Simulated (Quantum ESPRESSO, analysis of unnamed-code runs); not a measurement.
# BP (F-43m):H_P (+1), modes by finite differences (Quantum ESPRESSO), part 2 of 2

Aim: the highest vibrational modes at H_P in BP (F-43m), charge +1, from forces under small displacements. Model: a cell of 54 host atoms with 1 P taken out and 1 H put in.

Quantum ESPRESSO 7.5; Quantum ESPRESSO plane-wave DFT, PBE, PseudoDojo 0.4.1 SR PBE standard potentials; relaxation and finite-displacement force constants of a defect supercell.

So far: Starting point; Relaxation.

**2. Relaxation (continued)**

Level of this step: Quantum ESPRESSO plane-wave DFT, PBE, PseudoDojo 0.4.1 SR PBE standard potentials; relaxation of all atoms of a defect supercell at fixed charge in a uniform background (Quantum ESPRESSO).

Relaxation path (22 of 27):

```tsv
step	energy less that of the first step (eV)
0	0.0000
1	-0.9415
2	-1.4437
4	-1.7751
5	-1.9963
6	-2.2500
7	-2.5402
9	-3.2182
10	-3.2548
11	-3.3280
12	-3.3555
14	-3.3997
15	-3.4095
16	-3.4166
17	-3.4211
19	-3.4245
20	-3.4254
21	-3.4261
22	-3.4265
24	-3.4268
25	-3.4269
26	-3.4269
```

The atoms that moved most (Å):

```tsv
atom	dx	dy	dz	length
H10	-0.456	-0.481	0.465	0.810
B17	0.227	-0.320	-0.248	0.465
B29	-0.168	0.275	-0.190	0.374
B35	0.166	0.022	0.232	0.286
B33	0.036	-0.075	0.173	0.192
B53	0.033	0.024	-0.035	0.054
B49	0.012	0.030	-0.034	0.047
P46	-0.042	0.017	0.000	0.045
```

From the first step to the last the energy fell by 3.427 eV, and the largest move was 0.81 Å (H10).

**3. Displaced atoms**

Forces at +u and −u give one row of force constants by a central difference; the threshold is tighter, since small differences of forces are read.

5 atoms, the light atom and those nearest to it (P8, H10, P14, P26 and B33) are moved by ±0.015 Å along x, y and z, one at a time: 30 runs. The first:

The input, pw.in:

```
&CONTROL
  calculation = 'scf'
  prefix = 'pwscf'
  outdir = './tmp'
  pseudo_dir = './pseudo'
  tprnfor = .true.
  disk_io = 'low'
/
&SYSTEM
  ibrav = 0
  nat = 54
  ntyp = 3
  ecutwfc = 76
  nbnd = 114
  occupations = 'smearing'
  smearing = 'fd'
  degauss = 0.00073499
  nspin = 2
  starting_magnetization(1) = 0.1667
  starting_magnetization(2) = 0.1
  starting_magnetization(3) = 0.5
  tot_magnetization = 1
  tot_charge = 1
  nosym = .true.
/
&ELECTRONS
  conv_thr = 1d-09
  electron_maxstep = 100
  mixing_beta = 0.3
  startingpot = 'file'
  startingwfc = 'file'
/
ATOMIC_SPECIES
B     10.8100 B.upf
P     30.9738 P.upf
H      1.0080 H.upf
CELL_PARAMETERS angstrom
   0.0000000000    6.8208018417    6.8208018417
   6.8208018417    0.0000000000    6.8208018417
   6.8208018417    6.8208018417    0.0000000000
ATOMIC_POSITIONS crystal
B     -0.0003647754   -0.0014152729    0.0015361638
P      0.2499911079    0.2481323425    0.2518411993
[... 7 atom lines left out ...]
H      0.2855995877    0.6171082991    0.4767107147
[... 5 atom lines left out ...]
P      0.2487932331    0.9155746461    0.5833796252
B     -0.0396109411    0.6782911951    0.6813130837
[... 11 atom lines left out ...]
B      0.3467497826    0.2919091332    0.6813436474
[... 3 atom lines left out ...]
B      0.3376242607    0.6691762048    0.3218903186
[... 1 atom line left out ...]
B      0.3467177895    0.6782156915    0.6812011283
[... 18 atom lines left out ...]
P      0.9164651411    0.9154393485    0.9183982634
K_POINTS gamma
```

Launch:

```bash
> OMP_NUM_THREADS=1 mpirun -n 4 pw.x -in pw.in > pw.out
```

The log of the run:

```text
[shortened: banners, details of potentials and solvers, and blank lines are left out]
[banner, memory and clock lines left out]
     gamma-point specific algorithms are used
     bravais-lattice index     =            0
     lattice parameter (alat)  =      18.2284  a.u.
     unit-cell volume          =    4282.8503 (a.u.)^3
     number of atoms/cell      =           54
     number of atomic types    =            3
     number of electrons       =       211.00 (up: 106.00, down: 105.00)
     number of Kohn-Sham states=          114
     kinetic-energy cutoff     =      76.0000  Ry
     charge density cutoff     =     304.0000  Ry
     scf convergence threshold =      1.0E-09
     mixing beta               =       0.3000
     number of iterations used =            8  plain     mixing
     Exchange-correlation= PBE
                           (   1   4   3   4   0   0   0)
     crystal axes: (cart. coord. in units of alat)
               a(1) = (   0.000000   0.707107   0.707107 )
[...]
total energy              =    -521.06654320 Ry
     estimated scf accuracy    <       0.00599546 Ry
     total magnetization       =     1.00 Bohr mag/cell
[...]
iteration # 13     ecut=    76.00 Ry     beta= 0.30
[...]
k = 0.0000 0.0000 0.0000 ( 23916 PWs)   bands (ev):
    -6.4754  -4.6927  -4.6896  -4.6755  -4.6239  -4.6081  -4.6028  -4.5786
[...]
k = 0.0000 0.0000 0.0000 ( 23916 PWs)   bands (ev):
    -6.4580  -4.6648  -4.6623  -4.6592  -4.6130  -4.5959  -4.5907  -4.5625
[...]
the spin up/dw Fermi energies are     9.6301    9.0808 ev
!    total energy              =    -521.06731923 Ry
     estimated scf accuracy    <          8.7E-11 Ry
[...]
total magnetization       =     1.00 Bohr mag/cell
     absolute magnetization    =     1.22 Bohr mag/cell
     convergence has been achieved in  13 iterations
     Forces acting on atoms (cartesian axes, Ry/au):
     atom    1 type  1   force =    -0.00014296   -0.00010307   -0.00007164
[...]
Total force =     0.014476     Total SCF correction =     0.000011
```

Force on H10 when it is itself moved (eV/Å):

```tsv
move	Fx	Fy	Fz
−x	0.1216	0.0896	-0.0750
+x	-0.1076	-0.0740	0.0904
−y	0.0903	0.1209	-0.0750
+y	-0.0733	-0.1084	0.0904
−z	-0.0741	-0.0749	0.1257
+z	0.0913	0.0906	-0.1074
```

**4. The modes**

The force constants among the moved atoms are symmetrised, corrected on the diagonal by the sum over all atoms, weighted by the masses and diagonalised.

Frequencies (cm⁻¹): 311, 311, 347, 413, 413, 423, 457, 458, 459, 557, 707, 709, 839, 840, 2335.

The highest, neighbours within 1.3 cm⁻¹ together:

```tsv
mode (cm⁻¹)	modes	mostly on	share
2335	1	H10	0.92
840	2	H10	0.54
708	2	B33	0.40
557	1	B33	0.57
458	3	3 P atoms	0.99
423	1	3 P atoms	1.00
413	2	3 P atoms	0.98
```

With one mass changed (modes that lie mostly on that atom and can be followed):

```tsv
atom	new mass (u)	mode (cm⁻¹)	with the new mass (cm⁻¹)	old over new
H10	2.014	2335	1719	1.358
```

**5. What came out**

```yaml
atoms_displaced: 5
highest_modes: 2335, 840 (2 modes), 708 (2 modes), 557 cm⁻¹
highest_mode_lies_on: H10, share 0.92
```

**Reading.** The highest mode lies at 2335 cm⁻¹, with a share of 0.92 on H10. In the relaxed cell the nearest neighbours of H10 are B33 at 1.22 Å, P8 at 2.57 Å and P26 at 2.58 Å. A mass of 2.01 u on H10 moves the 2335 cm⁻¹ mode to 1719 cm⁻¹, a ratio of 1.358 against 1.414 for the atom alone on a fixed wall. The host's spectrum isn't part of this session; modes inside it are discrete here only because the other atoms are held. Limits: harmonic modes at zero temperature, one cell at the zone centre, and PBE's own bond lengths, which move frequencies by a few per cent; hydrogen in a bridge or a short hydrogen bond is strongly anharmonic, and modes on the outer displaced atoms depend on the cut.

[Logs are printed without paths, hosts, clocks, repeated set-up lines and the standing remarks that a program may print on its own settings, such as how far it seeks lower states.]

[Hosts, paths, dates, database ids (printed as entryN), source tags and the programs' standing remarks are cut or masked in the printed files.]
